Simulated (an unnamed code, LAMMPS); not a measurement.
**Liquid (Cs,Li)Cl at 1400 K (68 atoms): cost and accuracy of settings**

One fixed geometry of liquid (Cs,Li)Cl at 1400 K (68 atoms) is solved on a ladder of settings. A setting counts as converged where the r.m.s. difference of forces stays under 1 % of the r.m.s. force.

Main program and level: unnamed code; Kohn-Sham DFT, PBE, PAW (set soft_2), plane waves.

### Step 1. The starting structure

The cell holds 68 atoms: 22 Cs, 12 Li and 34 Cl. Its edges and angles: a = 14.507 Å, b = 14.507 Å, c = 14.507 Å, α = 90.0°, β = 90.0°, γ = 90.0°. 68 atoms (22 Cs, 12 Li, 34 Cl) placed at random at 2.29 g/cm³, melted at 1800 K for 10 ps at fixed volume with the Lennard-Jones and Coulomb ion parameters for SPC/E (Joung and Cheatham, J. Phys. Chem. B 112, 9020 (2008)), full charges. Snapshot at the end of a hold of 20 ps at 1400 K and fixed volume.

What the set-up can't give: The network of bonds at the start is that of the classical potential that made the cell, and needn't be the one that DFT or experiment would give. The ion parameters were fitted for water, not for melts, so the starting structure of this cell may lie well off the real melt's. Only the Γ point is sampled, in a cell whose shortest periodic width is 15 Å. No spin–orbit coupling is included, so levels derived from the heavy atoms are approximate.

### Step 2. The classical run that made the cell

A classical potential supplies the starting structure, since it reaches far longer times than DFT.

This step: classical MD, Lennard-Jones and Coulomb ion parameters for SPC/E (Joung and Cheatham, J. Phys. Chem. B 112, 9020 (2008)), full charges (LAMMPS 22 Jul 2025 - Update 4).

File in.lmp:

```
# melt-quench of Cs22Li12Cl34
units metal
atom_style charge
boundary p p p
region box block 0 14.5073 0 14.5073 0 14.5073
create_box 3 box
mass 1 132.9055   # Cs
mass 2 6.9400   # Li
mass 3 35.4500   # Cl
create_atoms 1 random 22 97441 NULL overlap 2.2 maxtry 2000
create_atoms 2 random 12 97448 NULL overlap 2.2 maxtry 2000
create_atoms 3 random 34 97455 NULL overlap 2.2 maxtry 2000
pair_style lj/cut/coul/long 9.0
pair_modify mix arithmetic tail yes
pair_coeff 1 1 0.003897 3.6010   # Cs
pair_coeff 2 2 0.014602 1.4094   # Li
pair_coeff 3 3 0.000554 4.8305   # Cl
set type 1 charge 1
set type 2 charge 1
set type 3 charge -1
kspace_style pppm 1.0e-4
neigh_modify delay 0 every 1 check yes
thermo_style custom step time temp pe press density
thermo_modify norm yes
timestep 0.002
thermo 100
min_style cg
minimize 1e-4 1e-4 200 2000
reset_timestep 0
velocity all create 1800 97442 mom yes dist gaussian
fix lim all nve/limit 0.05
fix lan all langevin 1800 1800 0.2 97443 zero yes
thermo 500
run 1000 post no
# [... 10 lines left out ...]
compute msd all msd com yes
thermo 2500
fix md all nvt temp 1400 1400 0.2
run 10000 post no
print "== T1400: mean square displacement over the hold $(c_msd[4]:%.2f) A^2"
unfix md
uncompute msd
write_dump all custom T1400.dump id type xs ys zs modify sort id
```

Command:

```
$ lmp -in in.lmp -log none -nocite
```

Numbers of over 12 decimals in the logs are rounded to 6 here.

What it wrote:

```text
LAMMPS (22 Jul 2025 - Update 4)
Created orthogonal box = (0 0 0) to (14.5073 14.5073 14.5073)
Created 22 atoms
Created 12 atoms
Created 34 atoms
PPPM initialization ...
  G vector (1/distance) = 0.30993008
  grid = 10 10 10
  estimated relative force accuracy = 5.8778225e-05
   Step          Time           Temp          PotEng         Press         Density
         0   0              0              1.3051795      328472.14      2.2910222
       100   0.2            0             -3.7115497     -4616.978       2.2910222
       109   0.218          0             -3.7175735     -4495.2051      2.2910222
Minimization stats:
  Stopping criterion = energy tolerance
  Energy initial, next-to-last, final =
      1.30517945662125  -3.71720825397859   -3.7175735380101
  Force two-norm initial, final = 229.45585 0.43384779
  Iterations, force evaluations = 109 137
   Step          Time           Temp          PotEng         Press         Density
         0   0              1800          -3.7175735      958.24404      2.2910222
       500   1              1612.9792     -3.4933266      2044.1198      2.2910222
      1000   2              1284.469      -3.4979618      1319.6866      2.2910222
   Step          Time           Temp          PotEng         Press         Density
      1000   2              1284.469      -3.4979618      1319.6866      2.2910222
      1666   3.332          1854.2285     -3.4371184      6148.1192      2.2910222
      2499   4.998          1917.7276     -3.5042519     -696.98008      2.2910222
      3332   6.664          1677.4547     -3.4739955      2902.9555      2.2910222
      4165   8.33           1951.7825     -3.459753       3096.2342      2.2910222
      4998   9.996          1622.4287     -3.5029432      3256.1103      2.2910222
[... 2 lines left out ...]
   Step          Time           Temp          PotEng         Press         Density
[... 5 lines left out ...]
   Step          Time           Temp          PotEng         Press         Density
[... 2 lines left out ...]
     12500   25             1525.6427     -3.4874043      5.0560356      2.2910222
     15000   30             1257.4506     -3.5547676      3952.5637      2.2910222
     17500   35             1174.8088     -3.5495958      307.40082      2.2910222
     18500   37             1385.4422     -3.5136343      8437.4361      2.2910222
== T1400: mean square displacement over the hold 70.10 A^2
```

### Step 3. Plane-wave single point

This run is the reference for what follows, at a cutoff of 420 eV.

File input.yaml:

```yaml
crystal:
  lattice:
    - [14.5073, 0.0, 0.0]
    - [0.0, 14.5073, 0.0]
    - [0.0, 0.0, 14.5073]
  atoms:
    - { symbol: Cs, position: [0.32391, 0.23785, 0.77017] }
    - { symbol: Cs, position: [0.64292, 0.29373, 0.65917] }
    - { symbol: Cs, position: [0.16835, 0.64287, 0.94598] }
    - { symbol: Cs, position: [0.43223, 0.98061, 0.42106] }
    - { symbol: Cs, position: [0.12536, 0.20708, 0.4144] }
    - { symbol: Cs, position: [0.53997, 0.86716, 0.7109] }
    - { symbol: Cs, position: [0.74645, 0.04553, 0.8829] }
    - { symbol: Cs, position: [0.93144, 0.62088, 0.15983] }
    - { symbol: Cs, position: [0.27321, 0.00467, 0.16911] }
    - { symbol: Cs, position: [0.01879, 0.33289, 0.69719] }
    - { symbol: Cs, position: [0.21952, 0.5767, 0.55969] }
    - { symbol: Cs, position: [0.68672, 0.11332, 0.27492] }
    - { symbol: Cs, position: [0.76235, 0.68198, 0.4032] }
    - { symbol: Cs, position: [0.06122, 0.01807, 0.77477] }
    - { symbol: Cs, position: [0.05811, 0.83358, 0.4158] }
    - { symbol: Cs, position: [0.64752, 0.43273, 0.10963] }
    - { symbol: Cs, position: [0.38833, 0.32808, 0.18454] }
    - { symbol: Cs, position: [0.00316, 0.29473, 0.01024] }
    - { symbol: Cs, position: [0.7618, 0.34334, 0.40977] }
    - { symbol: Cs, position: [0.5497, 0.84275, 0.0709] }
    - { symbol: Cs, position: [0.88563, 0.05427, 0.16112] }
    - { symbol: Cs, position: [0.44303, 0.59177, 0.93515] }
    - { symbol: Li, position: [0.49568, 0.29438, 0.46877] }
    - { symbol: Li, position: [0.34476, 0.93284, 0.89801] }
    - { symbol: Li, position: [0.77439, 0.85656, 0.64294] }
    - { symbol: Li, position: [0.52165, 0.16115, 0.93646] }
    - { symbol: Li, position: [0.70997, 0.06758, 0.51818] }
    - { symbol: Li, position: [0.78159, 0.47944, 0.7763] }
    - { symbol: Li, position: [0.92867, 0.05673, 0.57016] }
    - { symbol: Li, position: [0.02809, 0.84024, 0.10084] }
    - { symbol: Li, position: [0.95369, 0.5528, 0.51106] }
    - { symbol: Li, position: [0.22508, 0.62626, 0.21956] }
    - { symbol: Li, position: [0.92611, 0.77242, 0.86779] }
    - { symbol: Li, position: [0.51927, 0.58302, 0.28332] }
    - { symbol: Cl, position: [0.92094, 0.85411, 0.27312] }
    - { symbol: Cl, position: [0.07597, 0.42567, 0.52086] }
    - { symbol: Cl, position: [0.64232, 0.07164, 0.06938] }
    - { symbol: Cl, position: [0.51515, 0.41924, 0.30102] }
    - { symbol: Cl, position: [0.9635, 0.63728, 0.38836] }
    - { symbol: Cl, position: [0.50906, 0.07457, 0.77936] }
    - { symbol: Cl, position: [0.03512, 0.1715, 0.59124] }
    - { symbol: Cl, position: [0.36773, 0.19055, 0.37877] }
    - { symbol: Cl, position: [0.53069, 0.64383, 0.1208] }
    - { symbol: Cl, position: [0.91053, 0.92193, 0.95546] }
    - { symbol: Cl, position: [0.16144, 0.93916, 0.94196] }
    - { symbol: Cl, position: [0.75805, 0.50394, 0.27948] }
    - { symbol: Cl, position: [0.33474, 0.59769, 0.36619] }
    - { symbol: Cl, position: [0.81868, 0.37239, 0.89027] }
    - { symbol: Cl, position: [0.38235, 0.08423, 0.00475] }
    - { symbol: Cl, position: [0.60114, 0.18054, 0.47262] }
    - { symbol: Cl, position: [0.27221, 0.48179, 0.04608] }
    - { symbol: Cl, position: [0.80102, 0.4863, 0.62059] }
    - { symbol: Cl, position: [0.92695, 0.88953, 0.60258] }
    - { symbol: Cl, position: [0.44614, 0.77974, 0.87866] }
    - { symbol: Cl, position: [0.84879, 0.11253, 0.43739] }
    - { symbol: Cl, position: [0.78363, 0.09972, 0.66446] }
    - { symbol: Cl, position: [0.96088, 0.6598, 0.97442] }
    - { symbol: Cl, position: [0.67625, 0.90043, 0.53232] }
    - { symbol: Cl, position: [0.52794, 0.33492, 0.9534] }
    - { symbol: Cl, position: [0.81521, 0.25468, 0.17252] }
    - { symbol: Cl, position: [0.76909, 0.77434, 0.78572] }
    - { symbol: Cl, position: [0.11201, 0.20998, 0.85166] }
    - { symbol: Cl, position: [0.11717, 0.1189, 0.23436] }
    - { symbol: Cl, position: [0.46066, 0.93138, 0.2194] }
    - { symbol: Cl, position: [0.07405, 0.62662, 0.74041] }
    - { symbol: Cl, position: [0.45639, 0.3518, 0.63084] }
    - { symbol: Cl, position: [0.35449, 0.86721, 0.6184] }
    - { symbol: Cl, position: [0.16111, 0.75856, 0.15198] }
kpoints:
  mp_grid: { grid: [1, 1, 1] }
hamiltonian:
  xc: pbe
scf:
  occupations: { method: fermi_dirac, width: 0.121 }
output:
  forces: true
  stress: true
  populations: true
  dos:
    method: { smearing: { sigma: 0.15 } }
    de: 0.1
    projected: { site_lists: { Cl: [Cl], Cs: [Cs], Li: [Li] } }
  eigenvalues: true
  write_density: true
  write_potential: true
  volumetric_format: npy
  elf: true
```

Command:

```
$ dft run input.yaml --threads 8 --pin off --max-ram 15872MiB --backend cpu --events-out ev --progress --plain --runs-dir out
```

What it wrote:

```text
band count auto-derived: 309 (N_el = 472.0; filled up to band 236; 304 by the electrons, moments and atoms)
Engine: dft, x86_64-unknown-linux-gnu
Pseudopotentials: kind: paw
Pseudopotential: Cs, paw, valence charge 9, recommended cutoff 420 eV (normal), Cs.paw
Pseudopotential: Li, paw, valence charge 3, recommended cutoff 420 eV (normal), Li.paw
Pseudopotential: Cl, paw, valence charge 7, recommended cutoff 420 eV (normal), Cl.paw
Functional definition: PBE
  parameter kappa = 0.804
  parameter beta = 0.066725
  exchange = pbe_x(kappa = kappa, mu = beta*pi^2/3)
  correlation = pbe_c(beta = beta)
Crystal: 68 atoms, lattice volume = 3053.232 Å³
Basis set: ecut = 420 eV, 59757 PW (Γ), exchange–correlation on 200×200×200 points (8 copies of the dense FFT grid, shifted against one another)
Bands: 309, of which v1, the nominal top of the filled ones, is band 236 counted from 1 (235 counted from 0)
Symmetry: 1 space group operations
Space group: P1 (ITA 1), of the structure as read, at distance tolerance 1.5e-4 Å
k-points: 1
Non-local potential: Cs, projectors of the file, l = 0: 3, l = 1: 2, l = 2: 2, l = 3: 2
Non-local potential: Li, projectors of the file, l = 0: 3, l = 1: 2, l = 2: 1
Non-local potential: Cl, projectors of the file, l = 0: 2, l = 1: 2, l = 2: 2
PAW form: soft (Blöchl's): semilocal exchange-correlation on the pseudo side does not see the compensation charge
PAW one-centre angular grid: Cs, 194 points (default); XC on 64 Gauss nodes
PAW one-centre angular grid: Li, 110 points (default); XC on 64 Gauss nodes
PAW one-centre angular grid: Cl, 110 points (default); XC on 64 Gauss nodes
Initial density: superposition of atomic densities (neutral atoms: chi_scale 0, normalization atom), corrected by the library's trained network
Initial wavefunctions: pseudopotential atomic-orbital guess
Functional: x = pbe(κ = 0.804, μ = 0.219515), c = pbe(β = 0.066725)
SCF iter   1: F=—  HF=-164029.450785 eV  |F-HF|=—  |Δ(HF+E_count)|=         —  Δρ=9.28e-4  dr2=8.32e-2  ethr=1.77e-3  ⟨swp⟩=11.0  Hψ=1866  notcnv=0
preconditioner: auto → Resta (q_TF=auto, 1.999 Å⁻¹)  ε∞=2.6  [insulator: Δε(μ)=3.064 eV  Ē_g=10.707 eV  σ=0.121 eV  W_gap=1.00  n_scr=436 (ndim 8)  ℏωp=13.5 eV  f_vac=0.261  D(μ)=0.00/eV (n_scr^D=0)  ε∞_Penn≈2.6]
SCF iter   2: F=—  HF=-164029.433234 eV  |F-HF|=—  |Δ(HF+E_count)|=   1.76e-2  Δρ=4.18e-4  dr2=1.69e-2  ethr=1.76e-5  ⟨swp⟩=2.0  Hψ=555  notcnv=0  defer=1
SCF iter   3: F=—  HF=-164029.433265 eV  |F-HF|=—  |Δ(HF+E_count)|=   3.11e-5  Δρ=1.41e-4  dr2=2.04e-3  ethr=3.59e-6  ⟨swp⟩=2.0  Hψ=385  notcnv=0  defer=1
SCF iter   4: F=—  HF=-164029.433546 eV  |F-HF|=—  |Δ(HF+E_count)|=   2.81e-4  Δρ=4.29e-5  dr2=1.01e-4  ethr=4.32e-7  ⟨swp⟩=2.0  Hψ=492  notcnv=0  defer=1
SCF iter   5: F=—  HF=-164029.433565 eV  |F-HF|=—  |Δ(HF+E_count)|=   1.85e-5  Δρ=1.37e-5  dr2=9.74e-6  ethr=2.14e-8  ⟨swp⟩=2.0  Hψ=467  notcnv=0  defer=1
SCF iter   6: F=—  HF=-164029.431178 eV  |F-HF|=—  |Δ(HF+E_count)|=   2.39e-3  Δρ=3.49e-6  dr2=6.52e-7  ethr=2.06e-9  ⟨swp⟩=2.0  Hψ=543  notcnv=0  defer=1
SCF iter   7: F=-164029.431178 eV  HF=-164029.431178 eV  |F-HF|=3.86e-8  |Δ(HF+E_count)|=   2.35e-7  Δρ=1.30e-6  dr2=9.04e-8  ethr=2.12e-11  ⟨swp⟩=20.0  Hψ=2664  notcnv=0
SCF 1 converged in 7 iterations: F = -164029.431178 eV  dr2 = 9.04e-8
  greatest PAW one-centre occupation: 1.000 electrons in one spin orbital (limit 2), on the Li atom at site 30 (counted from 0), in its partial waves of l = 0
WARN: The input density's exchange-correlation potential varies sharply where the density is thin. Do not read a vacuum level from v_tot or v_xc, or from such a field of the output density. On a cell that repeats whose density bears no net charge and no dipole along the vacuum's axis use v_es (v_loc + v_h of the components); [...]
SCF converged after 7 iterations
Free energy (F): -164029.431178 eV
Harris-Foulkes:  -164029.431178 eV  (|F-HF|=3.86e-8)
Internal energy: -164029.431149 eV  (E = F + TS)
E sigma→0 (E₀):  -164029.431164 eV
Entropy (-TS):   -0.000029 eV (-0.000 meV/atom)
Fermi energy:    2.131846 eV
--- Per-component energies (eV) ---
  E_band       = -3851.783399
  E_kinetic    = 8910.463899
  E_local      = -24227.045879  (includes V_loc(G=0)·N_el)
  E_nonlocal   = 1233.452597
  E_hartree    = 8936.157396
  E_xc         = -7638.351418
  E_vxc        = -7137.450942  (∫ρ·V_xc dr)
  E_paw        = -134137.425681  (= ΣΔE_a)
  E_vpaw       = -503.512802  (= ΣTr[D̂ρ^β])
  E_aug_tail   = 0.003192  (compensation charges beyond the density's cutoff)
  E_ewald      = -17106.685257
  E_smearing   = -0.000029  (= −TS)
  E_closure    = -0.000000  (closes the sum)
  Σ components = -164029.431178   (vs F -164029.431178, Δ=0.00e0)
--- Forces (eV/Å), atoms counted from 1 ---
  atom   1  Cs     0.19105725    -0.23771773     0.27801519
  atom   2  Cs     1.27286793    -0.44090220     0.94303805
  atom   3  Cs     0.35359357     0.39478223    -0.65670946
  atom   4  Cs     0.01603843    -0.06340667     0.89247267
  atom   5  Cs     0.61199053     0.81041694    -0.05616090
  atom   6  Cs     0.53461563    -0.00809185    -0.18816162
  atom   7  Cs    -0.11493608     0.03834932    -0.48665261
  atom   8  Cs    -0.42807912    -0.47125606     1.70369767
  atom   9  Cs    -0.25041541    -0.38807408    -0.40574493
  atom  10  Cs    -0.73586546     1.35867058     1.32002091
  atom  11  Cs     0.42898344     0.44305665     0.33544286
  atom  12  Cs    -0.83115817    -0.19059574     0.22388487
  atom  13  Cs    -0.71744248     0.73089535     0.31804672
  atom  14  Cs    -0.30292451    -0.45718065    -0.40535726
[...]
atom  67  Cl    -0.62359366     0.03327783    -0.43139193
  atom  68  Cl    -0.21261382    -0.24938859     0.31721643
  max |Σ_I F_I| component: 1.13e-4 eV/Å
--- Stress (GPa, compression-positive) ---
        1.103355       0.021643      -0.021227
        0.021642       0.648815       0.104322
       -0.021227       0.104323       1.347146
  P = ⅓ Tr σ = 1.0331 GPa (10.331 kbar)
--- Band table (eV) ---
  k-point 0: bands = ["-45.8977", "-45.8712", "-45.4870", "-45.2105", [... 293 levels ...], "6.7657", "6.8062", "6.8427", "6.8618", "6.8672", "6.8869", "6.9398", "6.9537", "7.0051", "7.0237", "7.0371", "7.0964"]
--- Löwdin populations: 68 sites ---
  site symbol       q [e]
     0     Cs      8.1418
     1     Cs      8.1443
     2     Cs      8.1557
[...]
67     Cl      7.6908
  spilling = 0.005740 (of n_electrons = 472.000000)
```

Run time: 9.5 s. Hardware: 8 threads of Intel Xeon Platinum 8559C (Emerald Rapids), shared host; peak memory 3.2 GiB; 67 s of CPU time.

The program notes that the exchange-correlation potential is rough where the density is thin.

Numbers from this run:

| Item | Value |
| --- | --- |
| free energy | -164029.4312 eV |
| free energy per atom | -2412.1975 eV/atom |
| SCF cycles | 7 |
| pressure | 1.033 GPa |
| r.m.s. force component | 0.566 eV/Å |
| longest force | 2.032 eV/Å |
| Fermi energy | 2.132 eV |
| gap (highest filled to lowest empty level) | 3.127 eV |
| spilling of the projection | 0.00574 |

The r.m.s. force component of 0.57 eV/Å and the pressure of 1.0 GPa set the scale for the differences below.

### Step 4. Norm-conserving potentials (1034 eV)

The potentials are swapped, which tests an error that a higher cutoff doesn't remove. Both sets freeze the same number of core electrons. Besides, the cutoff goes from 420 to 1034 eV.

This step: Kohn-Sham DFT, PBE, norm-conserving pseudopotentials, plane waves (unnamed code).

input.yaml, the sections that differ from step 3:

```yaml
hamiltonian:
  xc: pbe
  pseudopotentials: { kind: nc }
output:
  forces: true
  stress: true
  populations: intrinsic
  dos:
    method: { smearing: { sigma: 0.1 } }
    de: 0.1
    projected: { site_lists: { Cl: [Cl], Cs: [Cs], Li: [Li] } }
  eigenvalues: true
# crystal, kpoints, scf: as in step 3
```

What it wrote:

```text
[...]
Crystal: 68 atoms, lattice volume = 3053.232 Å³
Basis set: ecut = 1034.032677 eV, 230389 PW (Γ), exchange–correlation on 320×320×320 points (8 copies of the dense FFT grid, shifted against one another)
Bands: 309, of which v1, the nominal top of the filled ones, is band 236 counted from 1 (235 counted from 0)
Symmetry: 1 space group operations
[...]
k-points: 1
[...]
SCF iter   1: F=—  HF=-31656.167393 eV  |F-HF|=—  |Δ(HF+E_count)|=         —  Δρ=2.78e-2  dr2=5.74e1  ethr=3.10e-3  ⟨swp⟩=14.0  Hψ=2026  notcnv=0
[...]
SCF iter  10: F=—  HF=-31634.247979 eV  |F-HF|=—  |Δ(HF+E_count)|=   5.08e-7  Δρ=2.01e-6  dr2=2.22e-7  ethr=4.08e-10  ⟨swp⟩=3.0  Hψ=470  notcnv=0  defer=41
SCF iter  11: F=-31634.247979 eV  HF=-31634.247979 eV  |F-HF|=1.25e-8  |Δ(HF+E_count)|=   3.67e-8  Δρ=7.64e-7  dr2=3.27e-8  ethr=2.12e-11  ⟨swp⟩=22.0  Hψ=2456  notcnv=0
SCF 1 converged in 11 iterations: F = -31634.247979 eV  dr2 = 3.27e-8
SCF converged after 11 iterations
Free energy (F): -31634.247979 eV
[...]
Internal energy: -31634.247950 eV  (E = F + TS)
E sigma→0 (E₀):  -31634.247964 eV
Entropy (-TS):   -0.000029 eV (-0.000 meV/atom)
Fermi energy:    2.146827 eV
[...]
Σ components = -31634.247979   (vs F -31634.247979, Δ=0.00e0)
--- Forces (eV/Å), atoms counted from 1 ---
  atom   1  Cs     0.19120628    -0.23784528     0.27806404
  atom   2  Cs     1.27421348    -0.44142988     0.94271528
  atom   3  Cs     0.35363601     0.39483319    -0.65660984
  atom   4  Cs     0.01610490    -0.06367684     0.89244453
[...]
atom  68  Cl    -0.21244915    -0.24894454     0.31691503
  max |Σ_I F_I| component: 2.95e-5 eV/Å
--- Stress (GPa, compression-positive) ---
        1.100733       0.021378      -0.021114
        0.021378       0.646548       0.104549
       -0.021114       0.104549       1.344665
  P = ⅓ Tr σ = 1.0306 GPa (10.306 kbar)
--- Band table (eV) ---
[...]
--- intrinsic populations: 68 sites ---
  site symbol       q [e]
     0     Cs      8.1410
     1     Cs      8.1468
     2     Cs      8.1628
[...]
67     Cl      7.7501
  spilling = 0.000000 (of n_electrons = 472.000000)
```

It took 36 s on 8 threads; peak memory 9.7 GiB; 4.5 min of CPU time.

Forces differ from the reference by 0.51 meV/Å r.m.s., 0.091 % of their size. It took 36 s and 11 cycles; the reference's time can't be set against it, since the two runs asked for unlike analyses.

(Continued in part 2 of 4.)

[Logs are printed without paths, hosts, clocks, repeated set-up lines and the standing remarks that a program may print on its own settings, such as how far it seeks lower states.]

[Hosts, paths, dates, database ids (printed as entryN), source tags and the programs' standing remarks are cut or masked in the printed files.]
